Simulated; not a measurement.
Records of electronic-structure calculations.

Nb (Im-3m, 1 atom in the cell): from the cell to its phonons. It takes space group Im-3m (No. 229, cubic). Conventional cell: a = 3.271 Å, b = 3.271 Å, c = 3.271 Å, α = 90.00°, β = 90.00°, γ = 90.00°. Nearest to Nb lie 8 Nb at 2.83 Å. The calculation used DFT PBEsol, scalar-relativistic, plane waves, PAW, with cutoff 420 eV, 20×20×20 k-mesh, 4×4×4 q-mesh, Methfessel-Paxton occupations, smearing width 0.2 eV in one of its runs. The space group after relaxation (within 0.01 Å) is Im-3m. The volume per atom is 17.5 Å³ and the electronic character is no gap on this mesh. The lowest mode on the q mesh (acoustic modes at Γ apart) is 73.5 cm⁻¹ and the highest frequency on the path or at a solved wavevector is 218 cm⁻¹. The imaginary modes on the 4×4×4 q mesh are none. It took 5 runs, 2.1 min in all on 4 threads of Arm Neoverse V2, shared host (the runs of this entry). No mode is imaginary at the 8 irreducible wavevectors solved, but between them the interpolated path dips to 36.7i cm⁻¹, so stability is not settled. The interpolated path dips to 37i cm⁻¹ between the solved wavevectors, which may come from the interpolation; a denser q mesh would tell. The database entry behind the starting cell differs from later determinations by our own check (about 0.8 % long, hydrogen-cycled sample). The program's warnings: eigensolver not converged and vibrations at or below zero. With no gap, or one that is small against the smearing, the frequencies hang on the k mesh and the smearing, most of all near Kohn anomalies. A phonon run warned that its eigensolver left some bands unconverged in a pass. These are harmonic frequencies at zero temperature: anharmonic shifts, linewidths and thermal expansion are left out.

```xyz
1
Lattice="-1.6354 1.6354 1.6354 1.6354 -1.6354 1.6354 1.6354 1.6354 -1.6354" Properties=species:S:1:pos:R:3 pbc="T T T"
Nb    0.0000    0.0000    0.0000
```

[Logs are printed without paths, hosts, clocks, repeated set-up lines and the standing remarks that a program may print on its own settings, such as how far it seeks lower states.]

[Hosts, paths, dates, database ids (printed as entryN), source tags and the programs' standing remarks are cut or masked in the printed files.]
